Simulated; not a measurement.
# ZnSe (Stilleite, F-43m) under biaxial strain in the (001) plane, part 3 of 3

Aim: how do the optical modes of ZnSe (Stilleite, F-43m) shift and split under this strain?

DFT LDA, scalar-relativistic, plane waves, PAW; PAW set soft_1.

So far, mean high-frequency dielectric constant: step 4 (modes at rest) 7.51; step 6 (strain 4 %) 7.71.

### 7. Relaxation of a member: biaxial strain of -4 % in the (001) plane

The cell takes a biaxial strain of -4 % in the (001) plane. The strained lengths are held, while the rest of the cell and the atoms relax.

input.yaml

```yaml
crystal:
  lattice:
    - [0.0, 2.6723284084, 2.8822973205]
    - [2.6723284084, 0.0, 2.8822973205]
    - [2.6723284084, 2.6723284084, 0.0]
  atoms:
    - { symbol: Zn, position: [0.0, 0.0, 0.0] }
    - { symbol: Se, position: [0.75, 0.75, 0.75] }
  conventional_axes: [[-1, 1, 1], [1, -1, 1], [1, 1, -1]]
kpoints:
  mp_grid: { grid: [12, 12, 12] }
hamiltonian:
  xc: lda
  pseudopotentials: { kind: paw, paw: { folder: soft_1 }, xc_functional: pbe }
scf:
  occupations: { method: gaussian, width: 0.02 }
output:
  forces: true
  stress: true
  eigenvalues: true
relax:
  adjacent_minimum: "off"
  f_tol: 0.001
  max_steps: 60
  cell: { stress_tol: 0.01, fix: [a, b, gamma] }
```

On the command line:

```
$ dft run input.yaml --threads 4 --pin off --max-ram 10240MiB --backend cpu --events-out ev --progress --plain --runs-dir out
```

Numbers of over 12 decimals in the logs are rounded to 6 here.

The log of the run:

```text
[...]
Crystal: 2 atoms, lattice volume = 41.167 Å³
Basis set: ecut = 420 eV, 813 PW (Γ)
Bands: 18, of which v1, the nominal top of the filled ones, is band 14 counted from 1 (13 counted from 0)
Symmetry: 8 space group operations
[...]
k-points: 163 of 1728 (time reversal used)
[...]
k-point 162: bands = [... 10 lower, 1.0285, 1.9114, 5.3015, 5.3015, 10.4273, 11.3543, 18.0158, 19.2171]
--- Relaxed structure (3 steps of the walk, 3 accepted, 1 SCFs on fresh bases) ---
[...]
cell:  # Å, volume = 41.6261 Å³
    - [0, 2.6723284084, 2.914443]
    - [2.6723284084, 0, 2.914443]
    - [2.6723284084, 2.6723284084, 0]
  atoms:
    - { symbol: Zn, position: [0, 0, 0] }
    - { symbol: Se, position: [0.750000, 0.750000, 0.75] }
[key lines of the parts left out:]
SCF converged after 6 iterations
Free energy (F): -8630.821344 eV
Fermi energy:    8.219444 eV
P = ⅓ Tr σ = 2.5888 GPa (25.888 kbar)
```

Elapsed: 11 s, on 4 threads of Arm Neoverse V2, shared host; peak memory 0.45 GiB; 42 s of CPU time.

The steps of the relaxation:

```
step  energy less that of the first step (eV)  largest force component (eV/Å)  pressure (GPa)  volume (Å³)
   1                                   0.0000                          0.0000            3.58        41.17
   2                                  -0.0017                          0.0000            2.90        41.48
   3                                  -0.0019                          0.0000            2.59        41.63
  4*                                  -0.0020                          0.0000            2.59        41.63
```

Relaxation steps marked * repeat the geometry before them on a plane-wave basis chosen anew for their cell, so energy and pressure can jump there.

The run keeps the 8 symmetry operations that it works with, so distortions that break them were not tested.

```
conventional cell, symmetrised  before  after  change
                         a (Å)   3.779  3.779  -0.0 %
                         b (Å)   3.779  3.779  -0.0 %
                         c (Å)   5.765  5.829  +1.1 %
              volume (Å³/atom)   20.58  20.81  +1.1 %
```

The relaxed structure:

```xyz
2
Lattice="0.0000 2.6723 2.9144 2.6723 0.0000 2.9144 2.6723 2.6723 0.0000" Properties=species:S:1:pos:R:3 pbc="T T T"
Zn    0.0000    0.0000    0.0000
Se    4.0085    4.0085    4.3717
```

Numbers from this step:

- pressure: 2.589 GPa
- gap on the k-mesh: 1.233 eV
- volume per atom: 20.81 Å³

The forces vanish by symmetry.

The cell grew by 1.1 % in volume.

### 8. Modes of this member: biaxial strain of -4 % in the (001) plane

The zone-centre modes follow for biaxial strain of -4 % in the (001) plane, with the response to a field.

input.yaml, the sections that differ from step 7:

```yaml
crystal:
  lattice:
    - [0.0, 2.6723284084, 2.9144434983]
    - [2.6723284084, 0.0, 2.9144434983]
    - [2.6723284084, 2.6723284084, 0.0]
  atoms:
    - { symbol: Zn, position: [0.0, 0.0, 0.0] }
    - { symbol: Se, position: [0.75, 0.75, 0.75] }
scf:
  occupations: { method: fixed }
output:
  eigenvalues: true
phonons:
  method: dfpt
  dielectric: true
  rigid_motions: translations
# kpoints, hamiltonian: as in step 7
# relax: removed
```

The log of the run:

```text
[...]
Crystal: 2 atoms, lattice volume = 41.626 Å³
Basis set: ecut = 420 eV, 813 PW (Γ), exchange–correlation on 54×54×54 points (8 copies of the dense FFT grid, shifted against one another)
Bands: 18, of which v1, the nominal top of the filled ones, is band 14 counted from 1 (13 counted from 0)
Symmetry: 8 space group operations
k-points: 868 of 1728 (irreducible under 1 space group operation, time reversal used)
[...]
optical modes at Γ + LO–TO along q̂ = [1.0000, 0.0000, 0.0000]:
      ω (cm⁻¹)  modes    IR ((D/Å)²/amu)
[...]
optical modes at Γ + LO–TO along q̂ = [0.0000, 1.0000, 0.0000]:
      ω (cm⁻¹)  modes    IR ((D/Å)²/amu)
[...]
235.84      1             2.8489
        256.78      1             2.1914
  optical modes at Γ + LO–TO along q̂ = [0.0000, 0.0000, 1.0000]:
      ω (cm⁻¹)  modes    IR ((D/Å)²/amu)
        225.36      2             4.3829
        272.84      1             2.8489
[key lines of the parts left out:]
SCF converged after 10 iterations
Free energy (F): -8630.821345 eV
Fermi energy:    7.603050 eV
```

Wall time 2.6 min (4 threads); peak memory 3.3 GiB.

Numbers from this step:

```yaml
sum_rule_residual_before_enforcement: 1.07e-4 eV/Å²
miss_of_the_charge_sum_rule: 0.001058 e
estimated_error_of_the_dielectric_tensor: 0.02063
estimated_error_of_the_born_charges: 0.01757 e
highest_optical_mode_at_the_zone_centre_no_lo_to_term: 235.8 cm⁻¹
lowest_optical_zone_centre_mode: 225.4 cm⁻¹
mean_high_frequency_dielectric_constant: 7.527
largest_born_charge_third_of_the_trace: 1.929 e
mean_static_dielectric_constant: 9.876
top_of_the_zone_centre_spectrum_with_the_field: 272.8 cm⁻¹
```

Without the LO-TO term. Patterns of degenerate modes are one choice out of their space. Modes at Γ, with each element's share of the kinetic energy:

```
mode  frequency (cm⁻¹)  symmetry  Zn %  Se %
   1               0.0  acoustic    45    55
   2               0.0  acoustic    45    55
   3               0.0  acoustic    45    55
   4             225.4         E    55    45
   5             225.4         E    55    45
   6             235.8        B2    55    45
```

Transverse modes. Lines of the infrared spectrum (strongest = 100):

```
position (cm⁻¹)  label  relative intensity
            225      E                 100
            236     B2                  65
```

Without the LO-TO term the lowest optical mode is real, 225 cm⁻¹, and the highest lies at 235.8 cm⁻¹.

The log warns of the k mesh: “the force constants stand on the 12×12×12 k-mesh, whose period is 11.69 times the interband length at k = (0.0000, 0.0000, 0.0000), direct gap 1.233 eV, under 14: take them and everything formed from them as unconverged”. So the frequencies of this run count as unconverged too.

### 9. All members side by side

The members are set side by side, also those not shown above.

Stress is positive in compression; energies are extrapolated to zero smearing, and E0 is that at rest; the axis is the normal of the plane; the edges not held and the atoms are relaxed in each cell. State of the crystal along the series:

```
strain (%)  in-plane stress (GPa)  free strain along [001] (%)  E - E0 (meV/atom)  gap on mesh (eV)  ε∞ along the axis  ε∞ across the axis, mean  ε0 along the axis  ε0 across the axis, mean  largest Born charge in size, a third of the trace (e)  top mode with the field, highest of q along x, y and z (cm⁻¹)
        -4                   3.88                        4.698              20.08             1.233              7.756                     7.412              10.38                     9.623                                                  1.929                                                          272.8
        -3                  2.817                        3.543              11.04             1.243               7.67                     7.415              10.29                     9.704                                                  1.937                                                          267.7
        -2                  1.819                        2.374              4.798             1.249                7.6                     7.432              10.22                     9.812                                                  1.946                                                          262.7
        -1                 0.8819                        1.192              1.174              1.25              7.546                     7.463              10.16                     9.948                                                  1.957                                                          257.7
         0               -0.00238                            0                  0             1.247              7.507                     7.507              10.11                     10.11                                                  1.969                                                          252.8
         1                -0.8232                       -1.226              1.126             1.159              7.483                     7.565              10.08                     10.31                                                  1.982                                                          251.5
         2                 -1.598                       -2.463              4.394             1.076              7.475                     7.636              10.06                     10.53                                                  1.996                                                            250
         3                 -2.325                       -3.724               9.66            0.9971              7.482                     7.721              10.05                     10.79                                                  2.012                                                          248.4
         4                 -3.006                        -5.01              16.78            0.9222              7.505                      7.82              10.06                     11.09                                                   2.03                                                          246.7
```

Without the LO-TO term; optical modes are counted from below at rest and tracked from member to member by their patterns, and modes that stay within 0.3 cm⁻¹ of each other stand once; labels, where given, are those at rest; the edges not held and the atoms are relaxed in each cell. Optical modes along the series:

```
strain (%)  optical mode 1 T2, singlet (cm⁻¹)  optical mode 2 T2, doublet (cm⁻¹)
        -4                              235.8                              225.4
        -3                              231.1                              223.8
        -2                              226.5                                222
        -1                              222.1                                220
         0                              217.8                              217.8
         1                              213.7                              215.4
         2                              209.7                              212.9
         3                              205.9                              210.1
         4                              202.2                              207.1
```

Value and slope at zero strain of a cubic (a lower polynomial where under five rows exist) through the rows within 2 % of rest. Slopes at rest:

```
                      mode  frequency (cm⁻¹)  shift per percent of strain (cm⁻¹)  shift per GPa of compressive stress (cm⁻¹)
optical mode 1 T2, singlet             217.8                               -4.21                                        4.94
optical mode 2 T2, doublet             217.8                               -2.29                                        2.69
```

### 10. Summary of results

```yaml
members: 9
highest_optical_mode_at_the_zone_centre_no_lo_to_term_at_rest: 217.8 cm⁻¹
biaxial_modulus_in_the_001_plane: 85.2 GPa
optical_mode_1_t2_singlet_shift_per_percent: -4.21 cm⁻¹
optical_mode_2_t2_doublet_shift_per_percent: -2.29 cm⁻¹
```

**Reading.** The stress changes by 0.85 GPa for each percent, a biaxial modulus of 85 GPa in the (001) plane. For each percent the free edge responds with -1.21 %. The strain lowers the symmetry: the level at 217.8 cm⁻¹ splits, into 235.8 and 225.4 cm⁻¹ at -4 %. The fastest shift in the table of slopes is -4.2 cm⁻¹ for each percent (optical mode 1 T2, singlet), or 4.9 cm⁻¹ for each GPa of compressive stress. For small strain, the measured shift of a line that Raman or infrared light can see, divided by its slope, estimates the stress, if the state of stress is of this kind. For infrared-active modes these slopes hold for the transverse lines; longitudinal ones carry the field and shift otherwise. With the field response the log warns that the k mesh is coarse for the force constants too, so the frequencies are to be taken as unconverged. These are harmonic frequencies at zero temperature: anharmonic shifts, linewidths and thermal expansion are left out. The PAW files were made for PBE; the program adapts parts of them to the functional of the run, but their partial waves stay those of PBE, an approximation that was not tested in this session. Only the zone centre was solved, so an instability at another wavevector cannot show here.

[Logs are printed without paths, hosts, clocks, repeated set-up lines and the standing remarks that a program may print on its own settings, such as how far it seeks lower states.]

[Hosts, paths, dates, database ids (printed as entryN), source tags and the programs' standing remarks are cut or masked in the printed files.]
